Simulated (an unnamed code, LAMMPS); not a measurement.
# Glassy 57SiO2-27Al2O3-16BaO (mol %) (149 atoms): cost and accuracy of settings

One fixed geometry of glassy 57SiO2-27Al2O3-16BaO (mol %) (149 atoms) is solved on a ladder of settings. A setting counts as converged where the r.m.s. difference of forces stays under 1 % of the r.m.s. force.

Main program and level: unnamed code; Kohn-Sham DFT, PBE, PAW (set soft_2), plane waves.

## (1) The starting structure

The cell holds 149 atoms: 25 Si, 24 Al, 7 Ba and 93 O. Cell: a = 12.979 Å, b = 12.979 Å, c = 12.979 Å, α = 90.0°, β = 90.0°, γ = 90.0°. 149 atoms (25 Si, 24 Al, 7 Ba, 93 O) placed at random at 2.88 g/cm³, melted at 4000 K for 10 ps at fixed volume with the Morse and Coulomb pair potential with partial charges (Pedone, Malavasi, Menziani, Cormack and Segre, J. Phys. Chem. B 110, 11780 (2006)). Quenched from 4000 K to 300 K at 25 K/ps and fixed volume, held 5 ps.

What the set-up can't give: The quench rate of 25 K/ps far exceeds what a furnace or splat quench reaches, so expect more defects and frozen-in strain than in a real sample. The network of bonds at the start is that of the classical potential that made the cell, and needn't be the one that DFT or experiment would give. The Brillouin zone is sampled at Γ only, in a cell whose shortest periodic width is 13 Å. Spin–orbit coupling is left out, which matters for the levels of the heavy elements.

## (2) How the cell was made

A classical potential supplies the starting structure, since it reaches far longer times than DFT.

This step: classical MD, Morse and Coulomb pair potential with partial charges (Pedone, Malavasi, Menziani, Cormack and Segre, J. Phys. Chem. B 110, 11780 (2006)) (LAMMPS 22 Jul 2025 - Update 4).

Input file in.lmp:

```
# melt-quench of Si25Al24Ba7O93
units metal
atom_style charge
boundary p p p
region box block 0 12.9793 0 12.9793 0 12.9793
create_box 4 box
mass 1 28.0850   # Si
mass 2 26.9815   # Al
mass 3 137.3270   # Ba
mass 4 15.9990   # O
create_atoms 1 random 25 254758 NULL overlap 1.5 maxtry 2000
create_atoms 2 random 24 254765 NULL overlap 1.5 maxtry 2000
create_atoms 3 random 7 254772 NULL overlap 1.5 maxtry 2000
create_atoms 4 random 93 254779 NULL overlap 1.5 maxtry 2000
pair_style hybrid/overlay pedone 5.5 coul/long 8.0
pair_coeff * * coul/long
pair_coeff 1 4 pedone 0.340554 2.006700 2.100000 1   # Si-O
pair_coeff 2 4 pedone 0.361581 1.900442 2.164818 0.9   # Al-O
pair_coeff 3 4 pedone 0.065011 1.547596 3.393410 5   # Ba-O
pair_coeff 4 4 pedone 0.042395 1.379316 3.618701 22   # O-O
set type 1 charge 2.4
set type 2 charge 1.8
set type 3 charge 1.2
set type 4 charge -1.2
kspace_style pppm 1.0e-4
neigh_modify delay 0 every 1 check yes
thermo_style custom step time temp pe press density
thermo_modify norm yes
timestep 0.002
thermo 100
min_style cg
minimize 1e-4 1e-4 200 2000
reset_timestep 0
velocity all create 4000 254759 mom yes dist gaussian
# [... 11 lines left out ...]
fix md all nvt temp 4000 300 0.2
run 74000 post no
unfix md
thermo 1250
fix md all nvt temp 300 300 0.2
run 2500 post no
unfix md
write_dump all custom glass.dump id type xs ys zs modify sort id
```

The run is started by

```sh
> lmp -in in.lmp -log none -nocite
```

Numbers of over 12 decimals in the logs are rounded to 6 here.

The program printed:

```text
LAMMPS (22 Jul 2025 - Update 4)
Created orthogonal box = (0 0 0) to (12.9793 12.9793 12.9793)
Created 25 atoms
Created 24 atoms
Created 7 atoms
Created 93 atoms
PPPM initialization ...
  G vector (1/distance) = 0.38684417
  grid = 15 15 15
  estimated relative force accuracy = 4.4363328e-05
   Step          Time           Temp          PotEng         Press         Density
         0   0              0              0.18172688     591568.96      2.885031
        96   0.192          0             -14.821072     -26215.012      2.885031
Minimization stats:
  Stopping criterion = energy tolerance
[... 17 lines left out ...]
[... 1 line left out ...]
   Step          Time           Temp          PotEng         Press         Density
[... 11 lines left out ...]
     80000   160            300.8698      -14.979723     -38722.1        2.885031
   Step          Time           Temp          PotEng         Press         Density
     80000   160            300.8698      -14.979723     -38722.1        2.885031
     81250   162.5          334.93624     -14.983043     -29596.441      2.885031
     82500   165            288.15154     -14.98317      -32908.964      2.885031
```

## (3) Plane-wave single point

This run is the reference for what follows, at a cutoff of 420 eV.

Input file input.yaml:

```yaml
crystal:
  lattice:
    - [12.9793, 0.0, 0.0]
    - [0.0, 12.9793, 0.0]
    - [0.0, 0.0, 12.9793]
  atoms:
    - { symbol: Si, position: [0.90481, 0.52133, 0.29205] }
    - { symbol: Si, position: [0.44387, 0.33908, 0.58309] }
    - { symbol: Si, position: [0.4783, 0.35847, 0.04027] }
    - { symbol: Si, position: [0.71895, 0.96886, 0.03816] }
    - { symbol: Si, position: [0.13512, 0.75309, 0.89625] }
    - { symbol: Si, position: [0.76367, 0.7275, 0.00839] }
    - { symbol: Si, position: [0.09697, 0.41319, 0.73227] }
    - { symbol: Si, position: [0.90006, 0.49689, 0.83664] }
    - { symbol: Si, position: [0.977, 0.47097, 0.06182] }
    - { symbol: Si, position: [0.31811, 0.34263, 0.21308] }
    - { symbol: Si, position: [0.26352, 0.54204, 0.86579] }
    - { symbol: Si, position: [0.87664, 0.07094, 0.87537] }
    - { symbol: Si, position: [0.46308, 0.97078, 0.51085] }
    - { symbol: Si, position: [0.21108, 0.52432, 0.09957] }
    - { symbol: Si, position: [0.39611, 0.4908, 0.38538] }
    - { symbol: Si, position: [0.04126, 0.82914, 0.55258] }
    - { symbol: Si, position: [0.71195, 0.31281, 0.03006] }
    - { symbol: Si, position: [0.90758, 0.72261, 0.79903] }
    - { symbol: Si, position: [0.8671, 0.75027, 0.2291] }
    - { symbol: Si, position: [0.2534, 0.96378, 0.8865] }
    - { symbol: Si, position: [0.63876, 0.53529, 0.08325] }
    - { symbol: Si, position: [0.1485, 0.16942, 0.21852] }
    - { symbol: Si, position: [0.77239, 0.33933, 0.37478] }
    - { symbol: Si, position: [0.68241, 0.42566, 0.74735] }
    - { symbol: Si, position: [0.25912, 0.96752, 0.13376] }
    - { symbol: Al, position: [0.53027, 0.1384, 0.07436] }
    - { symbol: Al, position: [0.68244, 0.0558, 0.50495] }
    - { symbol: Al, position: [0.86207, 0.09034, 0.6377] }
    - { symbol: Al, position: [0.75417, 0.50397, 0.53316] }
    - { symbol: Al, position: [0.97862, 0.59005, 0.62077] }
    - { symbol: Al, position: [0.88669, 0.97104, 0.42367] }
    - { symbol: Al, position: [0.68863, 0.19918, 0.81447] }
    [... 111 atom lines left out ...]
    - { symbol: O, position: [0.35675, 0.16984, 0.75805] }
    - { symbol: O, position: [0.92817, 0.49458, 0.17054] }
    - { symbol: O, position: [0.44479, 0.35948, 0.92207] }
    - { symbol: O, position: [0.07307, 0.49275, 0.63889] }
    - { symbol: O, position: [0.7327, 0.11441, 0.26267] }
    - { symbol: O, position: [0.45251, 0.99388, 0.38486] }
kpoints:
  mp_grid: { grid: [1, 1, 1] }
hamiltonian:
  xc: pbe
scf:
  occupations: { method: fixed }
output:
  forces: true
  stress: true
  populations: intrinsic
  dos:
    method: { smearing: { sigma: 0.1 } }
    de: 0.1
    projected: { site_lists: { Al: [Al], Ba: [Ba], O: [O], Si: [Si] } }
  eigenvalues: true
  write_density: true
  write_potential: true
  volumetric_format: npy
```

The run is started by

```sh
> dft run input.yaml --threads 4 --pin off --max-ram 8192MiB --backend cpu --events-out ev --progress --plain --runs-dir out
```

The program printed:

```text
Engine: dft, aarch64-unknown-linux-gnu
Pseudopotentials: kind: paw
Pseudopotential: Si, paw, valence charge 4, recommended cutoff 420 eV (normal), Si.paw
Pseudopotential: Al, paw, valence charge 3, recommended cutoff 420 eV (normal), Al.paw
Pseudopotential: Ba, paw, valence charge 10, recommended cutoff 420 eV (normal), Ba.paw
Pseudopotential: O, paw, valence charge 6, recommended cutoff 420 eV (normal), O.paw
[... 5 lines on functional and potentials left out ...]
Crystal: 149 atoms, lattice volume = 2186.522 Å³
Basis set: ecut = 420 eV, 42931 PW (Γ), exchange–correlation on 180×180×180 points (8 copies of the dense FFT grid, shifted against one another)
Bands: 549, of which v1, the nominal top of the filled ones, is band 400 counted from 1 (399 counted from 0)
Symmetry: 1 space group operations
Space group: P1 (ITA 1), of the structure as read, at distance tolerance 1.3e-4 Å
k-points: 1
[... 9 lines on functional and potentials left out ...]
Initial density: superposition of atomic densities (neutral atoms: chi_scale 0, normalization atom), corrected by the library's trained network
Initial wavefunctions: pseudopotential atomic-orbital guess
Functional: x = pbe(κ = 0.804, μ = 0.219515), c = pbe(β = 0.066725)
SCF iter   1: F=—  HF=-123390.592621 eV  |F-HF|=—  |Δ(HF+E_count)|=         —  Δρ=2.02e-3  dr2=1.35e-1  ethr=1.77e-3  ⟨swp⟩=5.0  Hψ=2125  notcnv=0  defer=147
preconditioner: auto → Resta (q_TF=auto, 2.307 Å⁻¹)  ε∞=3.2  [insulator: Δε(μ)=2.672 eV  Ē_g=14.905 eV  n_scr=460 (ndim 8)  ℏωp=22.3 eV  f_vac=0.149  ε∞_Penn≈3.2]
SCF iter   2: F=—  HF=-123390.598433 eV  |F-HF|=—  |Δ(HF+E_count)|=   5.81e-3  Δρ=1.09e-3  dr2=3.36e-2  ethr=1.68e-5  ⟨swp⟩=3.0  Hψ=937  notcnv=0  defer=147
SCF iter   3: F=—  HF=-123390.603643 eV  |F-HF|=—  |Δ(HF+E_count)|=   5.21e-3  Δρ=5.22e-4  dr2=8.99e-3  ethr=4.21e-6  ⟨swp⟩=3.0  Hψ=729  notcnv=0  defer=147
SCF iter   4: F=—  HF=-123390.603723 eV  |F-HF|=—  |Δ(HF+E_count)|=   8.00e-5  Δρ=1.51e-4  dr2=6.73e-4  ethr=1.12e-6  ⟨swp⟩=3.0  Hψ=727  notcnv=0  defer=147
SCF iter   5: F=—  HF=-123390.603890 eV  |F-HF|=—  |Δ(HF+E_count)|=   1.66e-4  Δρ=1.09e-4  dr2=2.27e-4  ethr=8.42e-8  ⟨swp⟩=2.0  Hψ=727  notcnv=0  defer=147
SCF iter   6: F=—  HF=-123390.603861 eV  |F-HF|=—  |Δ(HF+E_count)|=   2.86e-5  Δρ=3.65e-5  dr2=2.95e-5  ethr=2.84e-8  ⟨swp⟩=3.0  Hψ=793  notcnv=0  defer=147
SCF iter   7: F=—  HF=-123390.605330 eV  |F-HF|=—  |Δ(HF+E_count)|=   1.47e-3  Δρ=1.49e-5  dr2=5.12e-6  ethr=3.68e-9  ⟨swp⟩=3.0  Hψ=942  notcnv=0  defer=146
SCF iter   8: F=—  HF=-123390.605330 eV  |F-HF|=—  |Δ(HF+E_count)|=   3.38e-7  Δρ=9.19e-6  dr2=1.82e-6  ethr=6.39e-10  ⟨swp⟩=3.0  Hψ=755  notcnv=0  defer=146
SCF iter   9: F=—  HF=-123390.605330 eV  |F-HF|=—  |Δ(HF+E_count)|=   2.32e-7  Δρ=2.04e-6  dr2=1.32e-7  ethr=2.27e-10  ⟨swp⟩=3.0  Hψ=725  notcnv=0  defer=146
SCF iter  10: F=-123390.605330 eV  HF=-123390.605330 eV  |F-HF|=3.01e-8  |Δ(HF+E_count)|=   1.55e-8  Δρ=1.39e-6  dr2=4.24e-8  ethr=1.25e-11  ⟨swp⟩=25.0  Hψ=5969  notcnv=0
SCF 1 converged in 10 iterations: F = -123390.605330 eV  dr2 = 4.24e-8
  greatest PAW one-centre occupation: 0.955 electrons in one spin orbital (limit 2), on the Ba atom at site 49 (counted from 0), in its partial waves of l = 0
WARN: The input density's exchange-correlation potential varies sharply where the density is thin. Do not read a vacuum level from v_tot or v_xc, or from such a field of the output density. On a cell that repeats whose density bears no net charge and no dipole along the vacuum's axis use v_es (v_loc + v_h of the components); [...]
SCF converged after 10 iterations
Free energy (F): -123390.605330 eV
Harris-Foulkes:  -123390.605330 eV  (|F-HF|=3.01e-8)
Internal energy: -123390.605330 eV  (E = F + TS)
E sigma→0 (E₀):  -123390.605330 eV
Fermi energy:    4.228088 eV
--- Per-component energies (eV) ---
  E_band       = -3215.915532
  E_kinetic    = 19497.672318
  E_local      = -58354.404990  (includes V_loc(G=0)·N_el)
  E_nonlocal   = 5711.554263
  E_hartree    = 22716.243456
  E_xc         = -10459.078348
  E_vxc        = -11682.310404  (∫ρ·V_xc dr)
  E_paw        = -75405.940080  (= ΣΔE_a)
  E_vpaw       = -3821.142373  (= ΣTr[D̂ρ^β])
  E_aug_tail   = 0.236882  (compensation charges beyond the density's cutoff)
  E_ewald      = -27096.888833
  E_smearing   = -0.000000  (= −TS)
  E_closure    = 0.000000  (closes the sum)
  Σ components = -123390.605330   (vs F -123390.605330, Δ=0.00e0)
--- Forces (eV/Å), atoms counted from 1 ---
  atom   1  Si     1.43768243     2.06540211    -2.50828383
  atom   2  Si     1.51416061     0.79988800    -2.14883137
  atom   3  Si     3.74644529     2.35679015    -2.16102546
  atom   4  Si     0.00827747    -0.23786228    -0.56013966
  atom   5  Si    -1.54248247    -0.34125436     3.05093539
  atom   6  Si     0.69634049     2.78183854     1.38017976
  atom   7  Si    -1.15527852     3.19110465     0.52919252
  atom   8  Si     2.26952584    -0.27149927    -0.42676412
  atom   9  Si     0.21209719    -0.92431111    -0.96550365
  atom  10  Si    -0.79355046     1.43988090     1.34357019
  atom  11  Si    -2.94996662    -0.41062887     2.13863238
  atom  12  Si     1.84533509     1.21324021     2.03194937
  atom  13  Si     0.76975944    -0.36260956     0.08087774
  atom  14  Si     2.05595407    -0.11193224    -1.85918467
[...]
atom 148  O     -1.11965072    -0.44539304    -0.58329462
  atom 149  O     -1.53421626    -0.03298607     0.23573777
  max |Σ_I F_I| component: 2.00e-4 eV/Å
--- Stress (GPa, compression-positive) ---
        1.985596       0.672756      -1.099965
        0.672762       4.389838      -0.138850
       -1.099959      -0.138849       2.982965
  P = ⅓ Tr σ = 3.1195 GPa (31.195 kbar)
--- Band table (eV) ---
  k-point 0: bands = ["-23.8354", "-23.5484", "-23.1567", "-23.0652", [... 533 levels ...], "12.6522", "12.6664", "12.6900", "12.7232", "12.7275", "12.7597", "12.7688", "12.7850", "12.7989", "12.8135", "12.8236", "12.8767"]
--- intrinsic populations: 149 sites ---
  site symbol       q [e]
     0     Si      2.2744
     1     Si      2.3062
     2     Si      2.2556
[...]
148      O      6.9759
  spilling = -0.000000 (of n_electrons = 800.000000)
```

Run time: 54 s. Hardware: 4 threads of Arm Neoverse V2, shared host; peak memory 3.3 GiB.

Reading the cycles: dr2 is the Hartree energy of the density residual (eV), the measure of convergence; HF is the Harris–Foulkes estimate of the energy, which meets the free energy F at convergence.

The program notes that the exchange-correlation potential is rough where the density is thin.

The run gave:

```yaml
free_energy: -123390.6053 eV
free_energy_per_atom: -828.1249 eV/atom
scf_cycles: 10
pressure: 3.119 GPa
r_m_s_force_component: 1.166 eV/Å
longest_force: 4.925 eV/Å
fermi_energy: 4.228 eV
spacing_of_highest_filled_and_lowest_empty_level: 2.606 eV
```

The r.m.s. force component of 1.2 eV/Å and the pressure of 3.1 GPa set the scale for the differences below.

## (4) Functional LDA

LDA has no gradient correction and tends to overbind.

This step: Kohn-Sham DFT, LDA, PAW (set soft_2), plane waves (unnamed code).

input.yaml, the sections that differ from step 3:

```yaml
hamiltonian:
  xc: lda
output:
  forces: true
  stress: true
  populations: true
  dos:
    method: { smearing: { sigma: 0.15 } }
    de: 0.1
    projected: { site_lists: { Al: [Al], Ba: [Ba], O: [O], Si: [Si] } }
  eigenvalues: true
# crystal, kpoints, scf: as in step 3
```

The program printed:

```text
[...]
Crystal: 149 atoms, lattice volume = 2186.522 Å³
Basis set: ecut = 420 eV, 42931 PW (Γ)
Bands: 549, of which v1, the nominal top of the filled ones, is band 400 counted from 1 (399 counted from 0)
Symmetry: 1 space group operations
[...]
k-points: 1
[...]
SCF iter   1: F=—  HF=-119806.872020 eV  |F-HF|=—  |Δ(HF+E_count)|=         —  Δρ=1.30e-2  dr2=3.50e0  ethr=1.77e-3  ⟨swp⟩=5.0  Hψ=2143  notcnv=0  defer=147
[...]
SCF iter  10: F=—  HF=-119805.871813 eV  |F-HF|=—  |Δ(HF+E_count)|=   8.18e-7  Δρ=1.93e-6  dr2=1.29e-7  ethr=9.23e-11  ⟨swp⟩=2.0  Hψ=725  notcnv=0  defer=146
SCF iter  11: F=-119805.871813 eV  HF=-119805.871813 eV  |F-HF|=7.55e-9  |Δ(HF+E_count)|=   1.75e-7  Δρ=1.68e-6  dr2=6.06e-8  ethr=1.25e-11  ⟨swp⟩=22.0  Hψ=4530  notcnv=0
SCF 1 converged in 11 iterations: F = -119805.871813 eV  dr2 = 6.06e-8
[...]
SCF converged after 11 iterations
Free energy (F): -119805.871813 eV
[...]
Internal energy: -119805.871813 eV  (E = F + TS)
E sigma→0 (E₀):  -119805.871813 eV
Fermi energy:    3.830387 eV
[...]
Σ components = -119805.871813   (vs F -119805.871813, Δ=0.00e0)
--- Forces (eV/Å), atoms counted from 1 ---
  atom   1  Si     1.43921839     2.02764649    -2.47230256
  atom   2  Si     1.45925747     0.77405796    -2.08564485
  atom   3  Si     3.63761495     2.30205271    -2.11429852
  atom   4  Si     0.09243065    -0.18301345    -0.55310826
[...]
atom 149  O     -1.37375712    -0.05232082     0.31782903
  max |Σ_I F_I| component: 2.16e-4 eV/Å
--- Stress (GPa, compression-positive) ---
       -4.436867       0.583033      -1.157131
        0.583033      -2.033210      -0.098861
       -1.157131      -0.098861      -3.548938
  P = ⅓ Tr σ = -3.3397 GPa (-33.397 kbar)
--- Band table (eV) ---
[...]
--- Löwdin populations: 149 sites ---
  site symbol       q [e]
     0     Si      2.3011
     1     Si      2.3317
     2     Si      2.2827
[...]
148      O      6.8450
  spilling = 0.012146 (of n_electrons = 800.000000)
```

Run time: 52 s. Hardware: 4 threads; peak memory 3.1 GiB.

Forces differ from the reference by 150 meV/Å r.m.s., 13 % of their size; the pressure by -6.5 GPa and the gap by -0.043 eV.

## (5) Dispersion D3(BJ)+ATM

Semilocal functionals miss long-range dispersion, so a term for it is added. Such a term doesn't depend on the density, so the levels stay.

This step: Kohn-Sham DFT, PBE+D3(BJ) with three-body term, PAW (set soft_2), plane waves (unnamed code).

input.yaml, as its differences from that of step 4:

```diff
@@ -10,3 +10,4 @@
 hamiltonian:
-  xc: lda
+  xc: pbe
+  dispersion: d3bjatm
 scf:
@@ -18,3 +19,3 @@
   dos:
-    method: { smearing: { sigma: 0.15 } }
+    method: { smearing: { sigma: 0.08 } }
     de: 0.1
```

The program printed:

```text
[...]
Crystal: 149 atoms, lattice volume = 2186.522 Å³
Basis set: ecut = 420 eV, 42931 PW (Γ), exchange–correlation on 180×180×180 points (8 copies of the dense FFT grid, shifted against one another)
Bands: 549, of which v1, the nominal top of the filled ones, is band 400 counted from 1 (399 counted from 0)
Symmetry: 1 space group operations
[...]
k-points: 1
[...]
SCF iter   1: F=—  HF=-123411.704085 eV  |F-HF|=—  |Δ(HF+E_count)|=         —  Δρ=2.02e-3  dr2=1.35e-1  ethr=1.77e-3  ⟨swp⟩=5.0  Hψ=2125  notcnv=0  defer=147
[...]
SCF iter   9: F=—  HF=-123411.716794 eV  |F-HF|=—  |Δ(HF+E_count)|=   2.32e-7  Δρ=2.04e-6  dr2=1.32e-7  ethr=2.27e-10  ⟨swp⟩=3.0  Hψ=725  notcnv=0  defer=146
SCF iter  10: F=-123411.716794 eV  HF=-123411.716794 eV  |F-HF|=3.02e-8  |Δ(HF+E_count)|=   1.53e-8  Δρ=1.39e-6  dr2=4.24e-8  ethr=1.25e-11  ⟨swp⟩=21.0  Hψ=4266  notcnv=0
SCF 1 converged in 10 iterations: F = -123411.716794 eV  dr2 = 4.24e-8
[...]
SCF converged after 10 iterations
Free energy (F): -123411.716794 eV
[...]
Internal energy: -123411.716794 eV  (E = F + TS)
E sigma→0 (E₀):  -123411.716794 eV
Fermi energy:    4.228088 eV
[...]
Σ components = -123411.716794   (vs F -123411.716794, Δ=0.00e0)
--- Forces (eV/Å), atoms counted from 1 ---
  atom   1  Si     1.40862147     2.05660792    -2.51922598
  atom   2  Si     1.54060541     0.78064871    -2.14438102
  atom   3  Si     3.75110487     2.34937701    -2.15585353
  atom   4  Si     0.03091442    -0.20401502    -0.52813328
[...]
atom 149  O     -1.51853230    -0.02991175     0.23075224
  max |Σ_I F_I| component: 2.00e-4 eV/Å
--- Stress (GPa, compression-positive) ---
        0.448569       0.671208      -1.107628
        0.671214       2.863809      -0.139290
       -1.107621      -0.139288       1.434144
  P = ⅓ Tr σ = 1.5822 GPa (15.822 kbar)
--- Band table (eV) ---
[...]
--- Löwdin populations: 149 sites ---
  site symbol       q [e]
     0     Si      2.2554
     1     Si      2.2898
     2     Si      2.2396
[...]
148      O      6.8724
  spilling = 0.011832 (of n_electrons = 800.000000)
```

Wall time 52 s (4 threads); peak memory 3.3 GiB; 3.4 min of CPU time.

Forces differ from the reference by 12 meV/Å r.m.s., 1.0 % of their size; the pressure by -1.5 GPa.

[end of part 1 of 3]

[Logs are printed without paths, hosts, clocks, repeated set-up lines and the standing remarks that a program may print on its own settings, such as how far it seeks lower states.]

[Hosts, paths, dates, database ids (printed as entryN), source tags and the programs' standing remarks are cut or masked in the printed files.]
